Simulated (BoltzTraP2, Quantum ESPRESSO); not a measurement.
## Strain and the band edges of LiF (Griceite)

Aim: how do the band edges of LiF (Griceite) move and split under small strains?

Main program and level: Quantum ESPRESSO 7.5; DFT LDA, scalar-relativistic, plane waves, PseudoDojo norm-conserving pseudopotentials.

## Step 1: Set-up

The structure is cubic, space group Fm-3m (No. 225). The conventional cell has a = 4.028 Å, b = 4.028 Å, c = 4.028 Å, α = 90.00°, β = 90.00°, γ = 90.00°. Nearest to Li lie 6 F at 2.01 Å. F has 6 Li at 2.01 Å nearest. Farther neighbours and most contacts between anions are not listed.

## Step 2: Ground state

The self-consistent density of the unstrained cell, on which its band runs build.

scf.in reads:

```
&control
   calculation = 'scf'
   prefix = 'x'
   outdir = './tmp'
   pseudo_dir = './pseudo'
   tprnfor = .true.
   tstress = .true.
/
&system
   ibrav = 0
   nat = 2
   ntyp = 2
   ecutwfc = 84.0
   occupations = 'fixed'
   nbnd = 7
/
&electrons
   conv_thr = 1.0d-12
   mixing_beta = 0.7
   electron_maxstep = 100
/
ATOMIC_SPECIES
 Li      6.9400  Li.upf
 F      18.9984  F.upf
CELL_PARAMETERS angstrom
     0.000000000    2.014000000    2.014000000
     2.014000000    0.000000000    2.014000000
     2.014000000    2.014000000    0.000000000
ATOMIC_POSITIONS crystal
 Li     0.000000000   0.000000000   0.000000000
 F      0.500000000   0.500000000   0.500000000
K_POINTS automatic
 10 10 10 0 0 0
```

Command:

```console
$ OMP_NUM_THREADS=1 mpirun -n 8 pw.x -nk 8 -in scf.in > scf.out
```

Output:

```text
Program PWSCF v.7.5

     This program is part of the open-source Quantum ESPRESSO suite
     for quantum simulation of materials; please cite
         "P. Giannozzi et al., J. Phys.:Condens. Matter 21 395502 (2009);
         "P. Giannozzi et al., J. Phys.:Condens. Matter 29 465901 (2017);
         "P. Giannozzi et al., J. Chem. Phys. 152 154105 (2020);
     in publications or presentations arising from this work. More details at

     Message from routine setup:
[...]
Total force =     0.000000     Total SCF correction =     0.000000

     Computing stress (Cartesian axis) and pressure

          total   stress  (Ry/bohr**3)                   (kbar)     P=      -66.61
  -0.00045280  -0.00000000   0.00000000          -66.61       -0.00        0.00
  -0.00000000  -0.00045280  -0.00000000           -0.00      -66.61       -0.00
  -0.00000000  -0.00000000  -0.00045280           -0.00       -0.00      -66.61

     Writing all to output data dir ./tmp/x.save/ :
     XML data file, charge density, pseudopotentials, collected wavefunctions

   JOB DONE.
[key lines of the parts left out:]
!    total energy              =     -63.66078925 Ry
convergence has been achieved in  10 iterations
```

Elapsed: 1.4 s, on 8 MPI ranks of Arm Neoverse V2, shared host; peak memory 0.08 GiB.

This step gave:

```
free energy                  : -866.1492 eV
energy per atom              : -433.0746 eV
volume per atom              : 8.169 Å³
pressure                     : -6.661 GPa
gap on the ground-state mesh : 8.864 eV
```

At this level the gap is 8.86 eV on the k-mesh of the self-consistent run, which can miss the band edges.

## Step 3: Effective masses

The curvature is taken from levels at small steps around each extremum, in 13 directions and at two step lengths.

bands.in reads:

```
&control
  verbosity = 'high'
   calculation = 'bands'
   prefix = 'x'
   outdir = './tmp'
   pseudo_dir = './pseudo'
/
&system
  nbnd = 13
   ibrav = 0
   nat = 2
   ntyp = 2
   ecutwfc = 84.0
   occupations = 'fixed'
/
&electrons
  diago_full_acc = .true.
  diago_thr_init = 1.0d-9
   conv_thr = 1.0d-12
   mixing_beta = 0.7
   electron_maxstep = 100
/
ATOMIC_SPECIES
 Li      6.9400  Li.upf
 F      18.9984  F.upf
CELL_PARAMETERS angstrom
     0.000000000    2.014000000    2.014000000
     2.014000000    0.000000000    2.014000000
     2.014000000    2.014000000    0.000000000
ATOMIC_POSITIONS crystal
 Li     0.000000000   0.000000000   0.000000000
 F      0.500000000   0.500000000   0.500000000
K_POINTS crystal
 106
   0.000000000  0.000000000  0.000000000 1
   0.000000000  0.002564304  0.002564304 1
   0.002564304  0.000000000  0.002564304 1
   0.002564304  0.002564304  0.000000000 1
   0.001813237  0.001813237  0.003626474 1
  -0.001813237  0.001813237  0.000000000 1
   0.001813237  0.003626474  0.001813237 1
  -0.001813237  0.000000000  0.001813237 1
      [... 98 more points cut here ...]
```

Command:

```console
$ OMP_NUM_THREADS=1 mpirun -n 8 pw.x -nk 8 -in bands.in > bands.out
```

Output:

```text
[banner, memory and clock lines left out]
Program PWSCF v.7.5

     Atomic positions and unit cell read from directory:
     ./tmp/x.save/

     Message from routine setup:
     using ibrav=0 with symmetry is DISCOURAGED, use correct ibrav instead

     G-vector sticks info

     bravais-lattice index     =            0
     lattice parameter (alat)  =       5.3824  a.u.
     unit-cell volume          =     110.2567 (a.u.)^3
     number of atoms/cell      =            2
     number of atomic types    =            2
     number of electrons       =        10.00
[...]
k =-0.0000 0.0036 0.0000 (  1459 PWs)   bands (ev):

   -39.1795 -19.0085   0.5005   0.5007   0.5007   9.3653  23.9904  23.9904
    23.9970  24.4864  24.4975  24.4975  27.4155

          k = 0.0000-0.0000 0.0036 (  1459 PWs)   bands (ev):

   -39.1795 -19.0085   0.5005   0.5007   0.5007   9.3653  23.9904  23.9904
    23.9970  24.4864  24.4975  24.4975  27.4155

     [... levels at further points cut ...]
          k = 0.0209-0.0963 0.0544 (  1435 PWs)   bands (ev):

   -39.1740 -18.9749   0.2801   0.4422   0.4873   9.6141  21.8513  22.5471
    23.1686  24.2051  25.7649  26.3002  29.6847

     XML data file, pseudopotentials, collected wavefunctions
```

Wall time 1.6 s (8 MPI ranks); peak memory 0.09 GiB.

Numbers from this step:

| Item | Value |
| --- | --- |
| gap | 8.863 eV |
| least direct gap at the extrema | 8.864 eV |

Principal masses from central differences at 0.008 and 0.03 1/Å; none where several bands meet, where no mass tensor could be fitted or where the gap at the point is too small for a parabola; 0.04 and 0.08 1/Å away from Γ, where the plane-wave count jumps with k. Band extrema:

```tsv
band	point	k1	k2	k3	valleys in the zone	degeneracy	E - E_VBM (eV)	direct gap there (eV)	m1 (m_e)	m2 (m_e)	m3 (m_e)	DOS mass of one valley (m_e)	conductivity mass (m_e)	non-parabolicity (1/eV)
conduction	Γ	0	0	0	1	1	8.863	8.864	0.903	0.903	0.903	0.903	0.903	-
valence	Γ-K 0.14	0	0.0533	-0.0533	12	1	0	9.085	-	-	-	-	-	-
```

The refined gap is 8.863 eV, within a few meV of the value on the ground-state mesh.

## Step 4: Ground state of the strained cell: uniform, +1 %

Uniform scaling of the cell gives the volume potentials and the stiffness against it.

The cell differs from the one that the last finished run ended in (a 2.848 → 2.877 Å, b 2.848 → 2.877 Å, c 2.848 → 2.877 Å).

scf.in: that of step 2 with these lines changed.

```diff
@@ -17,3 +17,3 @@
 &electrons
-   conv_thr = 1.0d-12
+   conv_thr = 1.0d-10
    mixing_beta = 0.7
@@ -25,5 +25,5 @@
 CELL_PARAMETERS angstrom
-     0.000000000    2.014000000    2.014000000
-     2.014000000    0.000000000    2.014000000
-     2.014000000    2.014000000    0.000000000
+     0.000000000    2.034140000    2.034140000
+     2.034140000    0.000000000    2.034140000
+     2.034140000    2.034140000    0.000000000
 ATOMIC_POSITIONS crystal
@@ -32,2 +32,2 @@
 K_POINTS automatic
- 10 10 10 0 0 0
+ 8 8 8 0 0 0
```

Command:

```console
$ OMP_NUM_THREADS=1 mpirun -n 8 pw.x -nk 8 -in scf.in > scf.out
```

Output:

```text
[banner, memory and clock lines left out]
Program PWSCF v.7.5

     Message from routine setup:
     using ibrav=0 with symmetry is DISCOURAGED, use correct ibrav instead

     G-vector sticks info

     bravais-lattice index     =            0
     lattice parameter (alat)  =       5.4362  a.u.
     unit-cell volume          =     113.5976 (a.u.)^3
     number of atoms/cell      =            2
     number of atomic types    =            2
     number of electrons       =        10.00
[...]
atom    2 type  2   force =     0.00000000    0.00000000    0.00000000

     Total force =     0.000000     Total SCF correction =     0.000000

     Computing stress (Cartesian axis) and pressure

          total   stress  (Ry/bohr**3)                   (kbar)     P=      -82.51
  -0.00056092   0.00000000   0.00000000          -82.51        0.00        0.00
   0.00000000  -0.00056092   0.00000000            0.00      -82.51        0.00
   0.00000000   0.00000000  -0.00056092            0.00        0.00      -82.51

     XML data file, charge density, pseudopotentials, collected wavefunctions
[key lines of the parts left out:]
!    total energy              =     -63.65909421 Ry
convergence has been achieved in   8 iterations
```

The job ended after 1.1 s (8 MPI ranks; peak memory 0.39 GiB).

The run ends at a pressure of -8.25 GPa.

## Step 5: Strained cell: uniform, +1 %

The levels at the band extrema in this cell.

bands.in reads:

```
&control
  verbosity = 'high'
   calculation = 'bands'
   prefix = 'x'
   outdir = './tmp'
   pseudo_dir = './pseudo'
/
&system
  nbnd = 11
   ibrav = 0
   nat = 2
   ntyp = 2
   ecutwfc = 84.0
   occupations = 'fixed'
/
&electrons
  diago_full_acc = .true.
  diago_thr_init = 1.0d-9
   conv_thr = 1.0d-10
   mixing_beta = 0.7
   electron_maxstep = 100
/
ATOMIC_SPECIES
 Li      6.9400  Li.upf
 F      18.9984  F.upf
CELL_PARAMETERS angstrom
     0.000000000    2.034140000    2.034140000
     2.034140000    0.000000000    2.034140000
     2.034140000    2.034140000    0.000000000
ATOMIC_POSITIONS crystal
 Li     0.000000000   0.000000000   0.000000000
 F      0.500000000   0.500000000   0.500000000
K_POINTS crystal
 7
   0.000000000  0.000000000  0.000000000 1
   0.000000000 -0.053263650  0.053263650 1
  -0.053263650  0.000000000  0.053263650 1
  -0.053263650  0.053263650  0.000000000 1
  -0.053263650 -0.106527300 -0.053263650 1
  -0.053263650 -0.053263650 -0.106527300 1
  -0.106527300 -0.053263650 -0.053263650 1
```

Command:

```console
$ OMP_NUM_THREADS=1 mpirun -n 8 pw.x -nk 8 -in bands.in > bands.out
```

Output:

```text
[banner, memory and clock lines left out]
Program PWSCF v.7.5

     Atomic positions and unit cell read from directory:
     ./tmp/x.save/

     Message from routine setup:
     using ibrav=0 with symmetry is DISCOURAGED, use correct ibrav instead

     Message from routine divide_et_impera:
     suboptimal parallelization: some nodes have no k-points

     G-vector sticks info

     bravais-lattice index     =            0
     lattice parameter (alat)  =       5.4362  a.u.
     unit-cell volume          =     113.5976 (a.u.)^3
     number of atoms/cell      =            2
[...]
22.7490  24.1681  24.5592

          k = 0.0753 0.0000-0.0753 (  1458 PWs)   bands (ev):

   -39.4725 -19.1347   0.0703   0.2109   0.2697   9.0927  21.4220  21.9696
    22.7490  24.1681  24.5592

          k = 0.0753-0.0753-0.0000 (  1458 PWs)   bands (ev):

   -39.4725 -19.1347   0.0703   0.2109   0.2697   9.0927  21.4220  21.9696
    22.7490  24.1681  24.5592

     [... levels at further points cut ...]
          k = 0.0000-0.0753-0.0753 (  1458 PWs)   bands (ev):

   -39.4725 -19.1347   0.0703   0.2109   0.2697   9.0927  21.4220  21.9696
    22.7490  24.1681  24.5592

     XML data file, pseudopotentials, collected wavefunctions
```

Wall time 0.78 s (8 MPI ranks); peak memory 0.39 GiB; 5.5 s of CPU time.

From the highest filled level of the list; bands 1 to 5 are filled. Levels at the listed points:

```tsv
k1	k2	k3	band 3 (eV)	band 4 (eV)	band 5 (eV)	band 6 (eV)	band 7 (eV)	band 8 (eV)
0	0	0	-0.0015	-0.0015	-0.0015	8.6	23.11	23.11
0	-0.0533	0.0533	-0.1994	-0.0589	0	8.823	21.15	21.7
-0.0533	0	0.0533	-0.1994	-0.0589	0	8.823	21.15	21.7
-0.0533	0.0533	0	-0.1994	-0.0589	0	8.823	21.15	21.7
-0.0533	-0.1065	-0.0533	-0.1994	-0.0589	0	8.823	21.15	21.7
-0.0533	-0.0533	-0.1065	-0.1994	-0.0589	0	8.823	21.15	21.7
-0.1065	-0.0533	-0.0533	-0.1994	-0.0589	0	8.823	21.15	21.7
```

## Step 6: Ground state of the strained cell: uniform, -1 %

The same strain reversed: the difference of the two runs gives the linear term.

The cell differs from the one that the last finished run ended in (a 2.877 → 2.820 Å, b 2.877 → 2.820 Å, c 2.877 → 2.820 Å).

scf.in: that of step 4 with these lines changed.

```diff
@@ -25,5 +25,5 @@
 CELL_PARAMETERS angstrom
-     0.000000000    2.034140000    2.034140000
-     2.034140000    0.000000000    2.034140000
-     2.034140000    2.034140000    0.000000000
+     0.000000000    1.993860000    1.993860000
+     1.993860000    0.000000000    1.993860000
+     1.993860000    1.993860000    0.000000000
 ATOMIC_POSITIONS crystal
```

Command:

```console
$ OMP_NUM_THREADS=1 mpirun -n 8 pw.x -nk 8 -in scf.in > scf.out
```

Output:

```text
[banner, memory and clock lines left out]
Program PWSCF v.7.5

     Message from routine setup:
     using ibrav=0 with symmetry is DISCOURAGED, use correct ibrav instead

     G-vector sticks info

     bravais-lattice index     =            0
     lattice parameter (alat)  =       5.3285  a.u.
     unit-cell volume          =     106.9820 (a.u.)^3
     number of atoms/cell      =            2
     number of atomic types    =            2
     number of electrons       =        10.00
[...]
atom    2 type  2   force =     0.00000000    0.00000000   -0.00000000

     Total force =     0.000000     Total SCF correction =     0.000000

     Computing stress (Cartesian axis) and pressure

          total   stress  (Ry/bohr**3)                   (kbar)     P=      -48.06
  -0.00032669  -0.00000000  -0.00000000          -48.06       -0.00       -0.00
  -0.00000000  -0.00032669  -0.00000000           -0.00      -48.06       -0.00
  -0.00000000  -0.00000000  -0.00032669           -0.00       -0.00      -48.06

     XML data file, charge density, pseudopotentials, collected wavefunctions
[key lines of the parts left out:]
!    total energy              =     -63.66206775 Ry
convergence has been achieved in   8 iterations
```

Elapsed: 1.1 s, on 8 MPI ranks; peak memory 0.39 GiB; 8 s of CPU time.

The run ends at a pressure of -4.81 GPa.

## Step 7: Strained cell: uniform, -1 %

bands.in: that of step 5 with these lines changed.

```diff
@@ -26,5 +26,5 @@
 CELL_PARAMETERS angstrom
-     0.000000000    2.034140000    2.034140000
-     2.034140000    0.000000000    2.034140000
-     2.034140000    2.034140000    0.000000000
+     0.000000000    1.993860000    1.993860000
+     1.993860000    0.000000000    1.993860000
+     1.993860000    1.993860000    0.000000000
 ATOMIC_POSITIONS crystal
```

Command:

```console
$ OMP_NUM_THREADS=1 mpirun -n 8 pw.x -nk 8 -in bands.in > bands.out
```

Output:

```text
[banner, memory and clock lines left out]
Program PWSCF v.7.5

     Atomic positions and unit cell read from directory:
     ./tmp/x.save/

     Message from routine setup:
     using ibrav=0 with symmetry is DISCOURAGED, use correct ibrav instead

     Message from routine divide_et_impera:
     suboptimal parallelization: some nodes have no k-points

     G-vector sticks info

     bravais-lattice index     =            0
     lattice parameter (alat)  =       5.3285  a.u.
     unit-cell volume          =     106.9820 (a.u.)^3
     number of atoms/cell      =            2
[...]
23.9399  25.2454  25.7693

          k = 0.0753 0.0000-0.0753 (  1401 PWs)   bands (ev):

   -38.8698 -18.8140   0.5354   0.6818   0.7464  10.1075  22.4789  23.1013
    23.9399  25.2454  25.7693

          k = 0.0753-0.0753-0.0000 (  1401 PWs)   bands (ev):

   -38.8698 -18.8140   0.5354   0.6818   0.7464  10.1075  22.4789  23.1013
    23.9399  25.2454  25.7693

     [... levels at further points cut ...]
          k = 0.0000-0.0753-0.0753 (  1401 PWs)   bands (ev):

   -38.8698 -18.8140   0.5354   0.6818   0.7464  10.1075  22.4789  23.1013
    23.9399  25.2454  25.7693

     XML data file, pseudopotentials, collected wavefunctions
```

Wall time 0.77 s (8 MPI ranks); peak memory 0.39 GiB.

From the highest filled level of the list; bands 1 to 5 are filled. Levels at the listed points:

```tsv
k1	k2	k3	band 3 (eV)	band 4 (eV)	band 5 (eV)	band 6 (eV)	band 7 (eV)	band 8 (eV)
0	0	0	-0.0017	-0.0017	-0.0017	9.139	23.89	23.89
0	-0.0533	0.0533	-0.211	-0.0647	0	9.361	21.73	22.35
-0.0533	0	0.0533	-0.211	-0.0647	0	9.361	21.73	22.35
-0.0533	0.0533	0	-0.211	-0.0647	0	9.361	21.73	22.35
-0.0533	-0.1065	-0.0533	-0.211	-0.0647	0	9.361	21.73	22.35
-0.0533	-0.0533	-0.1065	-0.211	-0.0647	0	9.361	21.73	22.35
-0.1065	-0.0533	-0.0533	-0.211	-0.0647	0	9.361	21.73	22.35
```

## Step 8: Ground state of the strained cell: along z, +1 %

A stretch along z lowers the symmetry: it can split degenerate edges and shift valleys on the z axis against those on x and y.

The cell differs from the one that the last finished run ended in (a 2.820 → 2.863 Å, b 2.820 → 2.863 Å, c 2.820 → 2.848 Å, γ 60.0 → 59.7°).

scf.in: that of step 6 with these lines changed.

```diff
@@ -25,5 +25,5 @@
 CELL_PARAMETERS angstrom
-     0.000000000    1.993860000    1.993860000
-     1.993860000    0.000000000    1.993860000
-     1.993860000    1.993860000    0.000000000
+     0.000000000    2.014000000    2.034140000
+     2.014000000    0.000000000    2.034140000
+     2.014000000    2.014000000    0.000000000
 ATOMIC_POSITIONS crystal
```

Command:

```console
$ OMP_NUM_THREADS=1 mpirun -n 8 pw.x -nk 8 -in scf.in > scf.out
```

Output:

```text
[banner, memory and clock lines left out]
Program PWSCF v.7.5

     Message from routine setup:
     using ibrav=0 with symmetry is DISCOURAGED, use correct ibrav instead

     G-vector sticks info

     bravais-lattice index     =            0
     lattice parameter (alat)  =       5.4093  a.u.
     unit-cell volume          =     111.3593 (a.u.)^3
     number of atoms/cell      =            2
     number of atomic types    =            2
     number of electrons       =        10.00
[...]
atom    2 type  2   force =     0.00000000    0.00000000   -0.00000000

     Total force =     0.000000     Total SCF correction =     0.000000

     Computing stress (Cartesian axis) and pressure

          total   stress  (Ry/bohr**3)                   (kbar)     P=      -72.04
  -0.00047781  -0.00000000   0.00000000          -70.29       -0.00        0.00
  -0.00000000  -0.00047781   0.00000000           -0.00      -70.29        0.00
   0.00000000   0.00000000  -0.00051350            0.00        0.00      -75.54

     XML data file, charge density, pseudopotentials, collected wavefunctions
[key lines of the parts left out:]
!    total energy              =     -63.66025689 Ry
convergence has been achieved in   8 iterations
```

It took 1.4 s on 8 MPI ranks; peak memory 0.39 GiB; 10 s of CPU time.

The run ends at a pressure of -7.20 GPa.

## Step 9: Strained cell: along z, +1 %

bands.in: that of step 7 with these lines changed.

```diff
@@ -26,5 +26,5 @@
 CELL_PARAMETERS angstrom
-     0.000000000    1.993860000    1.993860000
-     1.993860000    0.000000000    1.993860000
-     1.993860000    1.993860000    0.000000000
+     0.000000000    2.014000000    2.034140000
+     2.014000000    0.000000000    2.034140000
+     2.014000000    2.014000000    0.000000000
 ATOMIC_POSITIONS crystal
```

Command:

```console
$ OMP_NUM_THREADS=1 mpirun -n 8 pw.x -nk 8 -in bands.in > bands.out
```

Output:

```text
[banner, memory and clock lines left out]
Program PWSCF v.7.5

     Atomic positions and unit cell read from directory:
     ./tmp/x.save/

     Message from routine setup:
     using ibrav=0 with symmetry is DISCOURAGED, use correct ibrav instead

     Message from routine divide_et_impera:
     suboptimal parallelization: some nodes have no k-points

     G-vector sticks info

     bravais-lattice index     =            0
     lattice parameter (alat)  =       5.4093  a.u.
     unit-cell volume          =     111.3593 (a.u.)^3
     number of atoms/cell      =            2
[...]
23.1116  24.5065  24.9940

          k = 0.0757 0.0000-0.0750 (  1447 PWs)   bands (ev):

   -39.2741 -19.0313   0.2243   0.3545   0.4272   9.4196  21.8009  22.3227
    23.1116  24.5065  24.9940

          k = 0.0757-0.0757 0.0000 (  1445 PWs)   bands (ev):

   -39.2740 -19.0313   0.2111   0.3791   0.4168   9.4212  21.7015  22.3517
    23.2163  24.5512  24.8805

     [... levels at further points cut ...]
          k =-0.0000-0.0757-0.0750 (  1447 PWs)   bands (ev):

   -39.2741 -19.0313   0.2243   0.3545   0.4272   9.4196  21.8009  22.3227
    23.1116  24.5065  24.9940

     XML data file, pseudopotentials, collected wavefunctions
```

Wall time 0.78 s (8 MPI ranks); peak memory 0.39 GiB.

From the highest filled level of the list; bands 1 to 5 are filled. Levels at the listed points:

```tsv
k1	k2	k3	band 3 (eV)	band 4 (eV)	band 5 (eV)	band 6 (eV)	band 7 (eV)	band 8 (eV)
0	0	0	-0.0237	-0.0237	0	8.759	23.21	23.43
0	-0.0533	0.0533	-0.2135	-0.0832	-0.0105	8.982	21.36	21.88
-0.0533	0	0.0533	-0.2135	-0.0832	-0.0105	8.982	21.36	21.88
-0.0533	0.0533	0	-0.2266	-0.0586	-0.0209	8.983	21.26	21.91
-0.0533	-0.1065	-0.0533	-0.2135	-0.0832	-0.0105	8.982	21.36	21.88
-0.0533	-0.0533	-0.1065	-0.2266	-0.0586	-0.0209	8.983	21.26	21.91
-0.1065	-0.0533	-0.0533	-0.2135	-0.0832	-0.0105	8.982	21.36	21.88
```

[end of part 1 of 2]

[Launcher and loader lines and one remark on files are left out of these logs.]

[Logs are printed without paths, hosts, clocks, repeated set-up lines and the standing remarks that a program may print on its own settings, such as how far it seeks lower states.]

[Hosts, paths, dates, database ids (printed as entryN), source tags and the programs' standing remarks are cut or masked in the printed files.]
